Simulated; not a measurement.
**Electron–phonon scattering in SrRh2 (Fd-3m)**

Question: is the lattice of SrRh2 (Fd-3m) stable, and if so, what are its coupling constant and resistivity?

Method: DFT PBEsol, scalar-relativistic, plane waves, PAW; PAW set soft_1.

## Step 1: Set-up

Symmetry: Fd-3m, No. 227, cubic system. The conventional cell has a = 7.695 Å, b = 7.695 Å, c = 7.695 Å, α = 90.00°, β = 90.00°, γ = 90.00°. Nearest to Sr lie 12 Rh at 3.19 Å and 4 Sr at 3.33 Å. Rh has 6 Rh at 2.72 Å and 6 Sr at 3.19 Å nearest. Farther neighbours are not listed.

## Step 2: Relaxation

Lattice constant and positions set the bands and the force constants, so the cell is relaxed first.

Contents of input.yaml:

```yaml
crystal:
  lattice:
    - [0.0, 3.8475, 3.8475]
    - [3.8475, 0.0, 3.8475]
    - [3.8475, 3.8475, 0.0]
  atoms:
    - { symbol: Sr, position: [0.0, 0.0, 0.0] }
    - { symbol: Sr, position: [0.25, 0.25, 0.25] }
    - { symbol: Rh, position: [0.625, 0.625, 0.625] }
    - { symbol: Rh, position: [0.125, 0.625, 0.625] }
    - { symbol: Rh, position: [0.625, 0.625, 0.125] }
    - { symbol: Rh, position: [0.625, 0.125, 0.625] }
kpoints:
  mp_grid: { grid: [6, 6, 6] }
hamiltonian:
  xc: pbesol
  pseudopotentials: { kind: paw, paw: { folder: soft_1 }, xc_functional: pbe }
scf:
  occupations: { method: gaussian, width: 0.1 }
output:
  forces: true
  stress: true
  eigenvalues: true
relax:
  adjacent_minimum: "off"
  f_tol: 0.005
  max_steps: 80
  cell: { stress_tol: 0.05 }
```

Started as:

```bash
> dft run input.yaml --threads 8 --pin off --max-ram 20480MiB --backend cpu --events-out ev --progress --plain --runs-dir out
```

Numbers of over 12 decimals in the logs are rounded to 6 here.

What it wrote:

```text
Engine: dft, aarch64-unknown-linux-gnu
Pseudopotentials: kind: paw
Pseudopotential: Sr, paw, valence charge 10, recommended cutoff 420 eV (normal), soft_1/Sr.paw
Pseudopotential: Rh, paw, valence charge 17, recommended cutoff 420 eV (normal), soft_1/Rh.paw
Functional definition: PBEsol
  exchange = pbesol_x
  correlation = pbesol_c
Crystal: 6 atoms, lattice volume = 113.911 Å³
Basis set: ecut = 420 eV, 2229 PW (Γ), exchange–correlation on 80×80×80 points (8 copies of the dense FFT grid, shifted against one another)
Bands: 53, of which v1, the nominal top of the filled ones, is band 44 counted from 1 (43 counted from 0)
Symmetry: 48 space group operations
Space group: Fd-3m (ITA 227), of the structure as read, at distance tolerance 4.8e-5 Å
k-points: 16 of 216
Non-local potential: Sr, projectors of the file, l = 0: 3, l = 1: 2, l = 2: 2
Non-local potential: Rh, projectors of the file, l = 0: 3, l = 1: 2, l = 2: 2, l = 3: 1
PAW form: soft (Blöchl's): semilocal exchange-correlation on the pseudo side does not see the compensation charge
PAW frozen core: Sr, regenerated for the run's functional, and the local potential with it (the file was generated under x = pbe(κ = 0.804, μ = 0.219515), c = pbe(β = 0.066725))
PAW frozen core: Rh, regenerated for the run's functional, and the local potential with it (the file was generated under x = pbe(κ = 0.804, μ = 0.219515), c = pbe(β = 0.066725))
PAW one-centre angular grid: Sr, 110 points (default); XC on 64 Gauss nodes
PAW one-centre angular grid: Rh, 590 points (default); XC on 64 Gauss nodes
Initial density: superposition of atomic densities (chi_scale 0.1, normalization cell, long waves kept (reshape's long-wave potential 0.00 eV rms))
Initial wavefunctions: pseudopotential atomic-orbital guess
Functional: x = pbesol(κ = 0.804, μ = 0.123457), c = pbesol(β = 0.046)
SCF iter   1: F=—  HF=-32359.182705 eV  |F-HF|=—  |Δ(HF+E_count)|=         —  Δρ=2.55e-1  dr2=1.53e2  ethr=3.10e-3  ⟨swp⟩=9.4  Hψ=4076  notcnv=0
preconditioner: auto → Kerker (q_TF=auto, 2.613 Å⁻¹)  [metal: Δε(μ)=0.041 eV  Ē_g=8.127 eV  σ=0.100 eV  W_gap=0.23  n_scr=26 (ndim 8)  ℏωp=25.1 eV  f_vac=0.000  D(μ)=7.30/eV (n_scr^D=64)]
SCF iter   2: F=—  HF=-32343.644202 eV  |F-HF|=—  |Δ(HF+E_count)|=    1.55e1  Δρ=8.76e-2  dr2=1.85e1  ethr=3.10e-3  ⟨swp⟩=3.9  Hψ=2266  notcnv=0  defer=26
SCF iter   3: F=—  HF=-32341.164064 eV  |F-HF|=—  |Δ(HF+E_count)|=    2.48e0  Δρ=2.26e-2  dr2=1.49e0  ethr=3.10e-3  ⟨swp⟩=3.6  Hψ=1536  notcnv=0  defer=29
SCF iter   4: F=—  HF=-32340.860112 eV  |F-HF|=—  |Δ(HF+E_count)|=   3.04e-1  Δρ=5.09e-3  dr2=7.83e-2  ethr=1.70e-3  ⟨swp⟩=3.4  Hψ=1294  notcnv=0  defer=29
SCF iter   5: F=—  HF=-32340.840478 eV  |F-HF|=—  |Δ(HF+E_count)|=   1.96e-2  Δρ=2.24e-3  dr2=1.91e-2  ethr=8.90e-5  ⟨swp⟩=2.0  Hψ=983  notcnv=0  defer=29
SCF iter   6: F=—  HF=-32340.835797 eV  |F-HF|=—  |Δ(HF+E_count)|=   4.68e-3  Δρ=8.74e-4  dr2=2.72e-3  ethr=2.17e-5  ⟨swp⟩=2.0  Hψ=1062  notcnv=0  defer=29
SCF iter   7: F=—  HF=-32340.835227 eV  |F-HF|=—  |Δ(HF+E_count)|=   5.70e-4  Δρ=1.80e-4  dr2=9.82e-5  ethr=3.09e-6  ⟨swp⟩=1.9  Hψ=1042  notcnv=0  defer=29
SCF iter   8: F=—  HF=-32340.835207 eV  |F-HF|=—  |Δ(HF+E_count)|=   1.93e-5  Δρ=3.86e-5  dr2=2.56e-6  ethr=1.12e-7  ⟨swp⟩=2.0  Hψ=1250  notcnv=0  defer=30
SCF iter   9: F=—  HF=-32340.835207 eV  |F-HF|=—  |Δ(HF+E_count)|=   4.31e-7  Δρ=9.62e-6  dr2=1.13e-7  ethr=2.91e-9  ⟨swp⟩=2.1  Hψ=1412  notcnv=0  defer=30
SCF iter  10: F=-32340.835207 eV  HF=-32340.835207 eV  |F-HF|=8.73e-11  |Δ(HF+E_count)|=   7.16e-9  Δρ=1.94e-6  dr2=2.93e-9  ethr=1.14e-10  ⟨swp⟩=13.0  Hψ=4021  notcnv=0
SCF 1 converged in 10 iterations: F = -32340.835207 eV  dr2 = 2.93e-9
  greatest PAW one-centre occupation: 0.999 electrons in one spin orbital (limit 2), on the Rh atom at site 5 (counted from 0), in its partial waves of l = 0
relax step   1: F+E_penalty+E_count = -32340.83520682 eV  Δ(F+E_penalty+E_count) = +0.000e0 eV  max|allowed force component| = 3.662e-18 eV/Å  Δτ_max = 0.0000 Å  P = -3.265 GPa  Ω = 113.911 Å³  (10 SCF iters, dr2 threshold 1.00e-7 eV, accepted)
Crystal: 6 atoms, lattice volume = 107.809 Å³
Basis set: ecut = 420 eV, 2085 PW (Γ), exchange–correlation on 80×80×80 points (8 copies of the dense FFT grid, shifted against one another)
Initial density: handed on by an earlier stage of this run
Initial wavefunctions: those handed on with the density
iter 1 solved again at ethr=2.70e-4 eV; its pass at ethr=3.10e-3 eV (dr2=2.38e-1 eV) is discarded
SCF iter   1: F=—  HF=-32340.880523 eV  |F-HF|=—  |Δ(HF+E_count)|=         —  Δρ=1.04e-2  dr2=2.39e-1  ethr=2.70e-4  ⟨swp⟩=1.0  Hψ=3783  notcnv=0
preconditioner: auto → Kerker (q_TF=auto, 2.638 Å⁻¹)  [metal: Δε(μ)=0.011 eV  Ē_g=8.029 eV  σ=0.100 eV  W_gap=0.06  n_scr=26 (ndim 8)  ℏωp=25.8 eV  f_vac=0.000  D(μ)=10.07/eV (n_scr^D=136)]
SCF iter   2: F=—  HF=-32340.848648 eV  |F-HF|=—  |Δ(HF+E_count)|=   3.19e-2  Δρ=4.73e-3  dr2=6.07e-2  ethr=2.70e-4  ⟨swp⟩=1.1  Hψ=849  notcnv=0
SCF iter   3: F=—  HF=-32340.838220 eV  |F-HF|=—  |Δ(HF+E_count)|=   1.04e-2  Δρ=1.20e-3  dr2=4.34e-3  ethr=6.90e-5  ⟨swp⟩=2.0  Hψ=1006  notcnv=0
SCF iter   4: F=—  HF=-32340.837010 eV  |F-HF|=—  |Δ(HF+E_count)|=   1.21e-3  Δρ=3.34e-4  dr2=2.33e-4  ethr=4.94e-6  ⟨swp⟩=2.0  Hψ=1110  notcnv=0
SCF iter   5: F=—  HF=-32340.836946 eV  |F-HF|=—  |Δ(HF+E_count)|=   6.38e-5  Δρ=9.28e-5  dr2=9.23e-6  ethr=2.65e-7  ⟨swp⟩=2.0  Hψ=1129  notcnv=0
SCF iter   6: F=-32340.836946 eV  HF=-32340.836946 eV  |F-HF|=1.08e-8  |Δ(HF+E_count)|=   4.40e-8  Δρ=1.65e-5  dr2=2.01e-7  ethr=6.82e-10  ⟨swp⟩=6.4  Hψ=4429  notcnv=0
SCF 2 converged in 6 iterations: F = -32340.836946 eV  dr2 = 2.01e-7
relax step   2: F+E_penalty+E_count = -32340.83694592 eV  Δ(F+E_penalty+E_count) = -1.739e-3 eV  max|allowed force component| = 2.236e-17 eV/Å  Δτ_max = 0.0000 Å  P = +3.611 GPa  Ω = 107.809 Å³  energy of the carried Pulay correction = +1.409e-3 eV  (6 SCF iters, dr2 threshold 6.00e-7 eV, accepted)
Crystal: 6 atoms, lattice volume = 110.929 Å³
Basis set: ecut = 420 eV, 2109 PW (Γ), exchange–correlation on 80×80×80 points (8 copies of the dense FFT grid, shifted against one another)
iter 1 solved again at ethr=6.78e-5 eV; its pass at ethr=3.10e-3 eV (dr2=5.97e-2 eV) is discarded
SCF iter   1: F=—  HF=-32340.880678 eV  |F-HF|=—  |Δ(HF+E_count)|=         —  Δρ=5.32e-3  dr2=6.47e-2  ethr=6.78e-5  ⟨swp⟩=1.2  Hψ=3669  notcnv=0
preconditioner: auto → Kerker (q_TF=auto, 2.625 Å⁻¹)  [metal: Δε(μ)=0.008 eV  Ē_g=7.964 eV  σ=0.100 eV  W_gap=0.05  n_scr=26 (ndim 8)  ℏωp=25.4 eV  f_vac=0.000  D(μ)=10.41/eV (n_scr^D=136)]
SCF iter   2: F=—  HF=-32340.872045 eV  |F-HF|=—  |Δ(HF+E_count)|=   8.63e-3  Δρ=2.45e-3  dr2=1.71e-2  ethr=6.78e-5  ⟨swp⟩=1.1  Hψ=849  notcnv=0
SCF iter   3: F=—  HF=-32340.869027 eV  |F-HF|=—  |Δ(HF+E_count)|=   3.02e-3  Δρ=6.22e-4  dr2=1.30e-3  ethr=1.94e-5  ⟨swp⟩=2.0  Hψ=997  notcnv=0
SCF iter   4: F=—  HF=-32340.868676 eV  |F-HF|=—  |Δ(HF+E_count)|=   3.51e-4  Δρ=1.74e-4  dr2=6.44e-5  ethr=1.48e-6  ⟨swp⟩=2.0  Hψ=1105  notcnv=0
SCF iter   5: F=—  HF=-32340.868657 eV  |F-HF|=—  |Δ(HF+E_count)|=   1.90e-5  Δρ=4.08e-5  dr2=1.83e-6  ethr=7.32e-8  ⟨swp⟩=2.0  Hψ=1163  notcnv=0
SCF iter   6: F=-32340.868657 eV  HF=-32340.868657 eV  |F-HF|=1.21e-8  |Δ(HF+E_count)|=   1.55e-7  Δρ=7.92e-6  dr2=4.75e-8  ethr=6.82e-10  ⟨swp⟩=7.9  Hψ=3755  notcnv=0
SCF 3 converged in 6 iterations: F = -32340.868657 eV  dr2 = 4.75e-8
relax step   3: F+E_penalty+E_count = -32340.86865741 eV  Δ(F+E_penalty+E_count) = -3.171e-2 eV  max|allowed force component| = 2.371e-17 eV/Å  Δτ_max = 0.0000 Å  P = -0.177 GPa  Ω = 110.929 Å³  energy of the carried Pulay correction = +6.789e-4 eV  (6 SCF iters, dr2 threshold 6.00e-7 eV, accepted)
[...]
relax step   4: F+E_penalty+E_count = -32340.86878063 eV  Δ(F+E_penalty+E_count) = -1.232e-4 eV  max|allowed force component| = 2.891e-17 eV/Å  Δτ_max = 0.0000 Å  P = -0.002 GPa  Ω = 110.773 Å³  energy of the carried Pulay correction = +7.149e-4 eV  (6 SCF iters, dr2 threshold 7.83e-8 eV, accepted)
Initial wavefunctions: pseudopotential atomic-orbital guess (no wavefunctions were taken with the density)
iter 1 solved again at ethr=3.64e-6 eV; its pass at ethr=3.10e-3 eV (dr2=3.20e-3 eV) is discarded
SCF iter   1: F=—  HF=-32340.868054 eV  |F-HF|=—  |Δ(HF+E_count)|=         —  Δρ=4.19e-5  dr2=3.54e-7  ethr=3.64e-6  ⟨swp⟩=3.0  Hψ=5991  notcnv=0
eigensolver tolerance schedule: the retry pair's looser diagonalisation over-reported the residual by 9031.11 of it (diagonalisation noise at an unbounded share of the residual, at the tolerance the schedule requests for it); recorded, not acted on — ethr = c·dr2/N_el stays at c = 1.0e-1
preconditioner: auto → Kerker (q_TF=auto, 2.626 Å⁻¹)  [metal: Δε(μ)=0.009 eV  Ē_g=7.950 eV  σ=0.100 eV  W_gap=0.05  n_scr=26 (ndim 8)  ℏωp=25.4 eV  f_vac=0.000  D(μ)=10.35/eV (n_scr^D=136)]
SCF iter   2: F=—  HF=-32340.868054 eV  |F-HF|=—  |Δ(HF+E_count)|=   6.61e-8  Δρ=2.13e-5  dr2=7.01e-8  ethr=4.02e-10  ⟨swp⟩=3.6  Hψ=2029  notcnv=0
SCF iter   3: F=—  HF=-32340.868054 eV  |F-HF|=—  |Δ(HF+E_count)|=   7.70e-8  Δρ=4.61e-6  dr2=3.25e-9  ethr=7.97e-11  ⟨swp⟩=2.4  Hψ=1588  notcnv=0
iter 4 did not close the SCF: its close was put off for the readings that it lacked (scf_convergence_deferred on its scf_iter line)
SCF iter   4: F=-32340.868054 eV  HF=-32340.868054 eV  |F-HF|=1.46e-11  |Δ(HF+E_count)|=   4.91e-9  Δρ=3.07e-7  dr2=5.05e-11  ethr=3.70e-12  ⟨swp⟩=2.0  Hψ=1477  notcnv=0
iter 5 did not close the SCF: its close was put off for the readings that it lacked (scf_convergence_deferred on its scf_iter line)
SCF iter   5: F=-32340.868054 eV  HF=-32340.868054 eV  |F-HF|=7.28e-12  |Δ(HF+E_count)|=  2.91e-11  Δρ=6.68e-8  dr2=8.27e-12  ethr=1.00e-12  ⟨swp⟩=1.0  Hψ=848  notcnv=0
iter 6 did not close the SCF: its close was put off for the readings that it lacked (scf_convergence_deferred on its scf_iter line)
SCF iter   6: F=-32340.868054 eV  HF=-32340.868054 eV  |F-HF|=3.64e-12  |Δ(HF+E_count)|=  3.64e-12  Δρ=1.75e-8  dr2=9.44e-13  ethr=1.00e-12  ⟨swp⟩=1.0  Hψ=848  notcnv=0
iter 7 did not close the SCF: its close was put off for the readings that it lacked (scf_convergence_deferred on its scf_iter line)
SCF iter   7: F=-32340.868054 eV  HF=-32340.868054 eV  |F-HF|=7.28e-12  |Δ(HF+E_count)|=  1.09e-11  Δρ=6.60e-9  dr2=3.36e-14  ethr=1.00e-12  ⟨swp⟩=1.0  Hψ=848  notcnv=0
SCF iter   8: F=-32340.868054 eV  HF=-32340.868054 eV  |F-HF|=3.64e-12  |Δ(HF+E_count)|=  3.64e-12  Δρ=1.52e-9  dr2=2.27e-15  ethr=1.00e-12  ⟨swp⟩=2.0  Hψ=1990  notcnv=0
SCF 5 converged in 8 iterations: F = -32340.868054 eV  dr2 = 2.27e-15
relax step   5: F+E_penalty+E_count = -32340.86805378 eV  Δ(F+E_penalty+E_count) = +7.269e-4 eV  max|allowed force component| = 3.951e-17 eV/Å  Δτ_max = 0.0000 Å  P = +0.003 GPa  Ω = 110.773 Å³  stress off target by 2.66e-3 GPa  SCF on the basis re-selected at this cell (its energy is not comparable with the rows above)  (8 SCF iters)
basis re-selected at this cell: Δ(F+E_penalty+E_count) = +7.269e-4 eV, ΔP = +0.004 GPa vs the last step (what re-selecting the basis moved, of the pressure what is left beyond the Pulay correction that the steps carried, after the strain that the cell walked since its last selection, with what the two solves' SCF thresholds leave and, on support functions, any second-order correction that the steps lacked; it is no m [...]
SCF converged after 8 iterations
Free energy (F): -32340.868054 eV
Harris-Foulkes:  -32340.868054 eV  (|F-HF|=3.64e-12)
Internal energy: -32340.816299 eV  (E = F + TS)
E sigma→0 (E₀):  -32340.842177 eV
Entropy (-TS):   -0.051754 eV (-8.626 meV/atom)
Fermi energy:    15.612084 eV
--- Per-component energies (eV) ---
  E_band       = -749.383578
  E_kinetic    = 2626.098485
  E_local      = -9474.336484  (includes V_loc(G=0)·N_el)
  E_nonlocal   = 1676.904022
  E_hartree    = 3499.083246
  E_xc         = -1152.219709
  E_vxc        = -1324.342683  (∫ρ·V_xc dr)
  E_paw        = -19444.936908  (= ΣΔE_a)
  E_vpaw       = -1251.873409  (= ΣTr[D̂ρ^β])
  E_aug_tail   = 0.000002  (compensation charges beyond the density's cutoff)
  E_ewald      = -10072.782451
  E_core_change = 1.373498  (= ΣΔE_core)
  E_smearing   = -0.051754  (= −TS)
  E_closure    = 0.000000  (closes the sum)
  Σ components = -32340.868054   (vs F -32340.868054, Δ=0.00e0)
--- Forces (eV/Å), atoms counted from 1 ---
  atom   1  Sr     0.00000000    -0.00000000    -0.00000000
  atom   2  Sr     0.00000000     0.00000000     0.00000000
  atom   3  Rh     0.00000000    -0.00000000     0.00000000
  atom   4  Rh     0.00000000     0.00000000     0.00000000
  atom   5  Rh     0.00000000    -0.00000000     0.00000000
  atom   6  Rh     0.00000000    -0.00000000    -0.00000000
  max |Σ_I F_I| component: 1.27e-17 eV/Å
--- Stress (GPa, compression-positive) ---
        0.002663       0.000000       0.000000
        0.000000       0.002663       0.000000
        0.000000       0.000000       0.002663
  P = ⅓ Tr σ = 0.0027 GPa (0.027 kbar)
--- Band table (eV; the first three rows and the last of 16) ---
  k-point 0: bands = [... 40 lower, 15.3892, 15.3892, 16.8044, 16.8044, 17.2282, 17.2282, 17.2282, 17.5434, ... 5 higher]
  k-point 1: bands = [... 40 lower, 15.3581, 15.3581, 16.2426, 16.2426, 16.7599, 17.2281, 17.4910, 17.4910, ... 5 higher]
  k-point 2: bands = [... 40 lower, 15.2558, 15.3080, 15.3080, 15.6371, 15.6371, 17.2279, 17.7991, 18.2931, ... 5 higher]
  k-point 15: bands = [... 40 lower, 14.8421, 14.8421, 15.1087, 15.1087, 15.7260, 15.7260, 17.3936, 17.3936, ... 5 higher]
--- Relaxed structure (4 steps of the walk, 4 accepted, 1 SCFs on fresh bases) ---
  F+E_penalty+E_count = -32340.86805378 eV   max|allowed force component| = 3.951e-17 eV/Å   (the final SCF, on the basis selected at the relaxed cell)
  cell:  # Å, volume = 110.7733 Å³
    - [0, 3.811843, 3.811843]
    - [3.811843, 0, 3.811843]
    - [3.811843, 3.811843, 0]
  atoms:
    - { symbol: Sr, position: [0, 0, 0] }
    - { symbol: Sr, position: [0.250000, 0.250000, 0.250000] }
    - { symbol: Rh, position: [0.625000, 0.625000, 0.625000] }
    - { symbol: Rh, position: [0.125, 0.625000, 0.625000] }
    - { symbol: Rh, position: [0.625000, 0.625000, 0.125] }
    - { symbol: Rh, position: [0.625000, 0.125, 0.625000] }
```

It took 4.1 s on 8 threads of Arm Neoverse V2, shared host; peak memory 0.59 GiB; 27 s of CPU time.

Step by step:

```csv
step,energy less that of the first step (eV),largest force component (eV/Å),pressure (GPa),volume (Å³)
1,0.0000,0.0000,-3.27,113.91
2,-0.0017,0.0000,3.61,107.81
3,-0.0334,0.0000,-0.18,110.93
4,-0.0336,0.0000,0.00,110.77
5*,-0.0328,0.0000,0.00,110.77
```

Relaxation steps marked * repeat the geometry before them on a plane-wave basis chosen anew for their cell, so energy and pressure can jump there.

The run keeps the 48 symmetry operations that it works with, so distortions that break them were not tested.

```csv
"conventional cell, symmetrised",before,after,change
a (Å),7.695,7.624,-0.9 %
b (Å),7.695,7.624,-0.9 %
c (Å),7.695,7.624,-0.9 %
volume (Å³/atom),18.99,18.46,-2.8 %
```

The relaxed structure:

```xyz
6
Lattice="0.0000 3.8118 3.8118 3.8118 0.0000 3.8118 3.8118 3.8118 0.0000" Properties=species:S:1:pos:R:3 pbc="T T T"
Sr    0.0000    0.0000    0.0000
Sr    1.9059    1.9059    1.9059
Rh    4.7648    4.7648    4.7648
Rh    4.7648    2.8589    2.8589
Rh    2.8589    2.8589    4.7648
Rh    2.8589    4.7648    2.8589
```

This step gave:

| Item | Value |
| --- | --- |
| pressure | 0.002663 GPa |
| volume per atom | 18.46 Å³/atom |
| metallic on mesh | yes |
| gap on the k-mesh | 0 eV |

The largest force is now zero by symmetry and the largest stress component 0.0027 GPa, small enough for phonons.

(Part 1 of 3 ends here.)

[Logs are printed without paths, hosts, clocks, repeated set-up lines and the standing remarks that a program may print on its own settings, such as how far it seeks lower states.]

[Hosts, paths, dates, database ids (printed as entryN), source tags and the programs' standing remarks are cut or masked in the printed files.]
